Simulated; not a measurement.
# Optical spectrum of NaTaSe2 (model structure), level by level

Aim: to see which settings the spectrum of NaTaSe2 (model structure) depends on, and what each costs. The cell was made here by substitution or stacking, whether or not such a phase is known. It was built so: All S replaced by Se and V replaced by Ta in the R3m structure of NaVS2.

Calculated with an electronic-structure code; DFT, PBE, plane-wave PAW, default files, scalar-relativistic, independent-particle optical response without local fields.

Report form: the programs' logs are mostly left out.

## Step 1: Set-up

Symmetry: R3m, No. 160, trigonal system. The conventional cell has a = 3.614 Å, b = 3.614 Å, c = 22.701 Å, α = 90.00°, β = 90.00°, γ = 120.00°. Nearest to Ta lie 6 Se at 2.45 to 2.58 Å. Nearest to Se lie 3 Ta at 2.58 Å and 3 Na at 3.03 Å. Nearest to Se lie 3 Ta at 2.45 Å and 3 Na at 3.31 Å. Na has 6 Se at 3.03 to 3.31 Å nearest. All S replaced by Se and V replaced by Ta in the R3m structure of NaVS2. Farther neighbours and most contacts between anions are not listed.

Coordinates:

```cif
data_structure
_symmetry_space_group_name_H-M 'P 1'
_symmetry_Int_Tables_number 1
_cell_length_a 7.8493
_cell_length_b 7.8493
_cell_length_c 7.8493
_cell_angle_alpha 26.616
_cell_angle_beta 26.616
_cell_angle_gamma 26.616
_cell_volume 85.57
loop_
_atom_site_label
_atom_site_type_symbol
_atom_site_fract_x
_atom_site_fract_y
_atom_site_fract_z
_atom_site_occupancy
Ta1 Ta 0.00000 0.00000 0.00000 1
Se2 Se 0.60000 0.60000 0.60000 1
Se3 Se 0.39000 0.39000 0.39000 1
Na4 Na 0.17000 0.17000 0.17000 1
```

## Step 2: Relaxation

Spectra hang on bond lengths, so the cell is first brought to its minimum.

This step: DFT, PBE, plane-wave PAW, default files, scalar-relativistic, relaxation.

input.yaml reads:

```yaml
crystal:
  lattice:
    - [1.80677675, 1.04314304, 7.5669351]
    - [-1.80677675, 1.04314304, 7.5669351]
    - [0.0, -2.08628608, 7.5669351]
  atoms:
    - { symbol: Ta, position: [0.0, 0.0, 0.0] }
    - { symbol: Se, position: [0.6, 0.6, 0.6] }
    - { symbol: Se, position: [0.39, 0.39, 0.39] }
    - { symbol: Na, position: [0.17, 0.17, 0.17] }
kpoints:
  mp_grid: { grid: [7, 7, 7] }
scf:
  occupations: { method: fermi_dirac, width: 0.05 }
hamiltonian:
  xc: pbe
  pseudopotentials: { kind: paw }
output:
  forces: true
  stress: true
relax:
  f_tol: 0.02
  max_steps: 50
  cell: {}
```

On the command line:

```sh
> dft run input.yaml --threads 4 --pin off --max-ram 8192MiB --backend cpu --events-out ev --progress --plain --runs-dir out
```

Wall time 10 s (4 threads of Intel Xeon 6975P-C (Granite Rapids), shared host); peak memory 0.48 GiB.

Step by step:

```tsv
step	energy less that of the first step (eV)	largest force component (eV/Å)	pressure (GPa)	volume (Å³)
1	0.0000	4.3976	11.38	85.57
2	-0.7899	0.6586	-0.96	88.88
3	-0.8290	0.3256	-1.16	87.60
4	-0.8615	0.1453	-0.03	84.04
5	-0.8644	0.0227	0.00	84.65
6	-0.8645	0.0022	-0.01	84.60
7*	-0.8644	0.0022	-0.01	84.60
```

Relaxation steps marked * repeat the geometry before them on a plane-wave basis chosen anew for their cell, so energy and pressure can jump there.

Forces are held to the 6 operations that the run works with; a distortion that breaks them can't arise in this run.

```tsv
conventional cell, symmetrised	before	after	change
a (Å)	3.614	3.571	-1.2 %
b (Å)	3.614	3.571	-1.2 %
c (Å)	22.701	22.985	+1.3 %
volume (Å³/atom)	21.39	21.15	-1.1 %
```

The atoms that moved most (Å, as changes of fractional coordinates times the final cell):

```tsv
atom	dx	dy	dz	length
Se3	0.000	0.000	0.315	0.315
Se2	0.000	0.000	-0.158	0.158
Na4	0.000	0.000	-0.123	0.123
Ta1	0.000	0.000	-0.035	0.035
```

The relaxed structure:

```xyz
4
Lattice="1.7854 1.0308 7.6618 -1.7854 1.0308 7.6618 0.0000 -2.0616 7.6618" Properties=species:S:1:pos:R:3 pbc="T T T"
Ta    0.0000    0.0000   -0.0347
Se    0.0000    0.0000   13.6334
Se    0.0000    0.0000    9.2795
Na    0.0000    0.0000    3.7848
```

The relaxation ends with a largest force component of 0.0022 eV/Å and a pressure of -0.01 GPa.

## Step 3: Spectrum

With the density converged, the vertical transitions are summed over the zone.

This step: DFT, PBE, plane-wave PAW, default files, scalar-relativistic, independent-particle optical response without local fields.

input.yaml reads:

```yaml
crystal:
  lattice:
    - [1.7853634202, 1.0307800512, 7.6617709823]
    - [-1.7853634202, 1.0307800512, 7.6617709823]
    - [0.0, -2.0615601025, 7.6617709823]
  atoms:
    - { symbol: Ta, position: [-0.0015117034, -0.0015117034, -0.0015117034] }
    - { symbol: Se, position: [0.5931345104, 0.5931345104, 0.5931345104] }
    - { symbol: Se, position: [0.4037148816, 0.4037148816, 0.4037148816] }
    - { symbol: Na, position: [0.1646623115, 0.1646623115, 0.1646623115] }
kpoints:
  mp_grid: { grid: [10, 10, 10] }
scf:
  occupations: { method: fermi_dirac, width: 0.05 }
hamiltonian:
  xc: pbe
  pseudopotentials: { kind: paw }
output:
  optics:
    e_range: [0, 22]
    de: 0.05
    sigma: 0.1
    drude_damping: 0.1
    nscf_kmesh: { grid: [14, 14, 14] }
    bands: { spectra_wanted_up_to: 22 }
```

Wall time 3.3 min (4 threads); peak memory 4.4 GiB; 13 min of CPU time.

Numbers from this step:

| Property | Result |
| --- | --- |
| main peak of the optical conductivity above 1 eV, first axis | 6.426 eV |
| centre of weight of the strongest loss peak in the window | 18.59 eV |
| Drude plasma energy, first axis | 4.041 eV |
| bands summed | 78 |
| spectra valid up to | 31.36 eV |
| program's estimate of the k-sum error in Im epsilon | 0.15 % |
| electrons in the f-sum | 28.32 |

The Im ε has structure finer than the step of the table below, so its rows give means over 0.5 eV, whole bins alone (the curve runs from 0.3 to 22 eV). Peaks (eV: height): E ∥ x or y 4.95: 9.29, 5.80: 9.73, 6.40: 9.69, 9.15: 4.88; E ∥ z 5.60: 13.8, 6.50: 12.6.

Table of Im ε by photon energy; means over each step:

```tsv
photon energy (eV)	E ∥ x or y	E ∥ z
1.0	15.9	9.32
1.5	6.80	3.89
2.0	5.87	3.50
2.5	3.98	3.42
3.0	3.82	3.18
3.5	5.10	3.56
4.0	5.45	5.34
4.5	6.71	8.09
5.0	9.01	10.4
5.5	8.50	12.8
6.0	8.77	10.7
6.5	8.50	11.9
7.0	5.90	11.5
7.5	4.68	9.59
8.0	4.10	7.89
8.5	3.65	5.84
9.0	4.58	3.58
9.5	3.41	1.92
10.0	2.95	1.87
10.5	2.78	1.44
11.0	2.38	1.64
11.5	2.13	1.68
12.0	1.78	1.27
12.5	1.50	1.04
13.0	1.32	0.949
13.5	1.20	1.12
14.0	1.04	1.17
14.5	0.973	0.850
15.0	0.845	0.751
15.5	0.786	0.647
16.0	0.553	0.624
16.5	0.458	0.471
17.0	0.418	0.440
17.5	0.378	0.405
18.0	0.336	0.370
18.5	0.274	0.305
19.0	0.279	0.314
19.5	0.257	0.241
20.0	0.234	0.220
20.5	0.215	0.217
21.0	0.189	0.174
21.5	0.174	0.156
```

## Step 4: Sum at the mesh points, 14×14×14

How good is the plain sum over mesh points?

Changes to input.yaml since step 3:

```diff
@@ -24,2 +24,3 @@
     nscf_kmesh: { grid: [14, 14, 14] }
+    kdotp_interpolation: "off"
     bands: { spectra_wanted_up_to: 22 }
```

It took 43 s on 4 threads; peak memory 2.3 GiB; 2.7 min of CPU time.

This step gave:

```
centre of weight of the strongest loss peak in the window : 18.51 eV
Drude plasma energy, first axis                           : 3.554 eV
spectra valid up to                                       : 31.67 eV
electrons in the f-sum                                    : 28.01
```

The sum runs over mesh points 0.15 Å⁻¹ apart with no interpolation, so peaks are partly noise of the mesh, and the Drude plasma energy, a sum over the Fermi surface, isn't converged.

The Im ε, E ∥ x or y has structure finer than the step of the table below, so its rows give means over 0.5 eV, whole bins alone (the curve runs from 0.3 to 22 eV). Peaks (eV: height): base run 4.95: 9.29, 5.80: 9.73, 6.40: 9.69, 9.15: 4.88; sum at the mesh points, 14×14×14 0.35: 135.

The runs together, line E ∥ x or y. The Im ε, E ∥ x or y by photon energy; means over each step:

```tsv
photon energy (eV)	base run	sum at the mesh points, 14×14×14
1.0	15.9	15.7
1.5	6.80	6.74
2.0	5.87	6.16
2.5	3.98	3.99
3.0	3.82	3.67
3.5	5.10	5.10
4.0	5.45	5.56
4.5	6.71	6.66
5.0	9.01	8.88
5.5	8.50	8.46
6.0	8.77	8.74
6.5	8.50	8.59
7.0	5.90	5.89
7.5	4.68	4.74
8.0	4.10	3.98
8.5	3.65	3.47
9.0	4.58	4.82
9.5	3.41	3.29
10.0	2.95	3.00
10.5	2.78	2.78
11.0	2.38	2.41
11.5	2.13	2.04
12.0	1.78	1.80
12.5	1.50	1.49
13.0	1.32	1.32
13.5	1.20	1.20
14.0	1.04	1.03
14.5	0.973	0.979
15.0	0.845	0.845
15.5	0.786	0.792
16.0	0.553	0.541
16.5	0.458	0.459
17.0	0.418	0.428
17.5	0.378	0.369
18.0	0.336	0.330
18.5	0.274	0.281
19.0	0.279	0.279
19.5	0.257	0.258
20.0	0.234	0.234
20.5	0.215	0.210
21.0	0.189	0.199
21.5	0.174	0.168
```

The Drude plasma energy along the first axis goes from 4.04 to 3.55 eV and the centre of weight of the strongest loss peak goes from 18.6 to 18.5 eV, in 22 % of the base run's time.

## Step 5: Norm-conserving files

Norm-conserving potentials need a higher cutoff and treat the core region otherwise than PAW, so they check the potentials.

This step: DFT, PBE, plane waves, norm-conserving files, scalar-relativistic, independent-particle optical response without local fields.

Changes to input.yaml since step 4:

```diff
@@ -16,3 +16,3 @@
   xc: pbe
-  pseudopotentials: { kind: paw }
+  pseudopotentials: { kind: nc }
 output:
@@ -24,3 +24,2 @@
     nscf_kmesh: { grid: [14, 14, 14] }
-    kdotp_interpolation: "off"
     bands: { spectra_wanted_up_to: 22 }
```

Run time: 14 min. Hardware: 4 threads; peak memory 6.3 GiB.

Read-outs, printed or worked out from the files:

| Item | Value |
| --- | --- |
| main peak of the optical conductivity above 1 eV, first axis | 6.423 eV |
| centre of weight of the strongest loss peak in the window | 18.31 eV |
| Drude plasma energy, first axis | 4.039 eV |
| spectra valid up to | 31.37 eV |
| program's estimate of the k-sum error in Im epsilon | 0.16 % |
| electrons in the f-sum | 30.34 |

The Im ε, E ∥ x or y has structure finer than the step of the table below, so its rows give means over 0.5 eV, whole bins alone (the curve runs from 0.3 to 22 eV). Peaks (eV: height): base run 4.95: 9.29, 5.80: 9.73, 6.40: 9.69, 9.15: 4.88; norm-conserving files 4.95: 9.28, 5.80: 9.69, 6.40: 9.65, 9.15: 4.84.

The runs together, line E ∥ x or y. The Im ε, E ∥ x or y by photon energy; means over each step:

```tsv
photon energy (eV)	base run	norm-conserving files
1.0	15.9	15.9
1.5	6.80	6.77
2.0	5.87	5.86
2.5	3.98	3.97
3.0	3.82	3.81
3.5	5.10	5.09
4.0	5.45	5.44
4.5	6.71	6.72
5.0	9.01	9.00
5.5	8.50	8.49
6.0	8.77	8.74
6.5	8.50	8.46
7.0	5.90	5.86
7.5	4.68	4.66
8.0	4.10	4.05
8.5	3.65	3.62
9.0	4.58	4.54
9.5	3.41	3.35
10.0	2.95	2.91
10.5	2.78	2.74
11.0	2.38	2.33
11.5	2.13	2.09
12.0	1.78	1.75
12.5	1.50	1.46
13.0	1.32	1.29
13.5	1.20	1.17
14.0	1.04	1.01
14.5	0.973	0.953
15.0	0.845	0.825
15.5	0.786	0.772
16.0	0.553	0.539
16.5	0.458	0.445
17.0	0.418	0.407
17.5	0.378	0.365
18.0	0.336	0.324
18.5	0.274	0.264
19.0	0.279	0.268
19.5	0.257	0.246
20.0	0.234	0.224
20.5	0.215	0.205
21.0	0.189	0.180
21.5	0.174	0.166
```

The conductivity's main peak above 1 eV hardly moves (6.426 to 6.423 eV), the Drude plasma energy along the first axis stays at 4.04 eV and the centre of weight of the strongest loss peak goes from 18.6 to 18.3 eV, at 4.2 times the base run's time.

## Step 6: All-electron LAPW

The same functional with all electrons and no frozen core.

This step: DFT, PBE, all-electron LAPW, scalar-relativistic, independent-particle optical response without local fields.

Changes to input.yaml since step 5:

```diff
@@ -16,3 +16,3 @@
   xc: pbe
-  pseudopotentials: { kind: nc }
+  pseudopotentials: { kind: all_electron, lapw: {} }
 output:
```

Elapsed: 2.7 min, on 4 threads; peak memory 2.6 GiB.

Numbers from this step:

```
centre of weight of the strongest loss peak in the window : 18.38 eV
Drude plasma energy, first axis                           : 3.554 eV
bands summed                                              : 113
spectra valid up to                                       : 37.23 eV
electrons in the f-sum                                    : 30.87
```

The sum runs over mesh points 0.15 Å⁻¹ apart with no interpolation, so peaks are partly noise of the mesh, and the Drude plasma energy, a sum over the Fermi surface, isn't converged.

The Im ε, E ∥ x or y has structure finer than the step of the table below, so its rows give means over 0.5 eV, whole bins alone (the curve runs from 0.3 to 22 eV). Peaks (eV: height): base run 4.95: 9.29, 5.80: 9.73, 6.40: 9.69, 9.15: 4.88; all-electron LAPW 0.35: 134.

The runs together, line E ∥ x or y. Table of Im ε, E ∥ x or y by photon energy; means over each step:

```tsv
photon energy (eV)	base run	all-electron LAPW
1.0	15.9	15.7
1.5	6.80	6.76
2.0	5.87	6.17
2.5	3.98	4
3.0	3.82	3.67
3.5	5.10	5.10
4.0	5.45	5.56
4.5	6.71	6.67
5.0	9.01	8.89
5.5	8.50	8.49
6.0	8.77	8.76
6.5	8.50	8.60
7.0	5.90	5.90
7.5	4.68	4.74
8.0	4.10	3.98
8.5	3.65	3.47
9.0	4.58	4.81
9.5	3.41	3.28
10.0	2.95	2.99
10.5	2.78	2.77
11.0	2.38	2.40
11.5	2.13	2.04
12.0	1.78	1.79
12.5	1.50	1.49
13.0	1.32	1.32
13.5	1.20	1.20
14.0	1.04	1.03
14.5	0.973	0.976
15.0	0.845	0.841
15.5	0.786	0.788
16.0	0.553	0.538
16.5	0.458	0.457
17.0	0.418	0.426
17.5	0.378	0.367
18.0	0.336	0.329
18.5	0.274	0.279
19.0	0.279	0.278
19.5	0.257	0.257
20.0	0.234	0.233
20.5	0.215	0.211
21.0	0.189	0.271
21.5	0.174	0.247
```

The Drude plasma energy along the first axis goes from 4.04 to 3.55 eV and the centre of weight of the strongest loss peak goes from 18.6 to 18.4 eV, at about the same cost. Part of this change is the error of a sum at mesh points without interpolation, not the method.

## Step 7: The ladder

Times are for 4 threads of Intel Xeon 6975P-C (Granite Rapids), shared host. The series side by side:

```tsv
no.	run	Drude plasma energy, first axis (eV)	centre of weight of the strongest loss peak in the window (eV)	time	memory (GiB)
1	spectrum	4.041	18.59	3.3 min	4.4
2	sum at the mesh points, 14×14×14 (k not converged)	3.554	18.51	43 s	2.3
3	norm-conserving files	4.039	18.31	14 min	6.3
4	all-electron LAPW (k not converged)	3.554	18.38	2.7 min	2.6
```

## Step 8: Summary of results

```
main peak of the optical conductivity above 1 eV, first axis          : 6.43 eV
Drude plasma energy, first axis                                       : 4.04 eV
centre of weight of the strongest loss peak in the window, first axis : 18.6 eV
```

**Reading.** The Drude plasma energy along the first axis moves most in “sum at the mesh points, 14×14×14” (-12 %) and “all-electron LAPW” (-12 %, partly through the sum over k). It changes by under 1 % in “norm-conserving files”. Along x the bare Drude plasma energy is 4.0 eV; Re ε first rises through zero at 2.25 eV, far lower, because interband transitions screen the carriers. Im ε is 4.9 there, so the loss peak at that energy is weak. Across the runs of step 7 the Drude plasma energy, first axis runs from 3.55 eV (sum at the mesh points, 14×14×14 (k not converged)) to 4.04 eV (spectrum), while the wall time spans a factor of 19. In the base run ε includes the program's bounded estimate of what the bands above those summed add. The carriers' damping of 0.1 eV is typed, not computed; at 0.8 eV the carriers give 14 % of Im ε along the first axis; the rest comes from the sum over bands, which at low energy also holds close bands and the noise of the mesh. The run has no spin polarisation; magnetic order or correlation, untested here, could change the spectrum. Spin-orbit coupling is left out although heavy atoms are present. The Fermi-Dirac width of 0.05 eV acts as an electron temperature of 580 K in the carriers' term.

[Logs are printed without paths, hosts, clocks, repeated set-up lines and the standing remarks that a program may print on its own settings, such as how far it seeks lower states.]

[Hosts, paths, dates, database ids (printed as entryN), source tags and the programs' standing remarks are cut or masked in the printed files.]
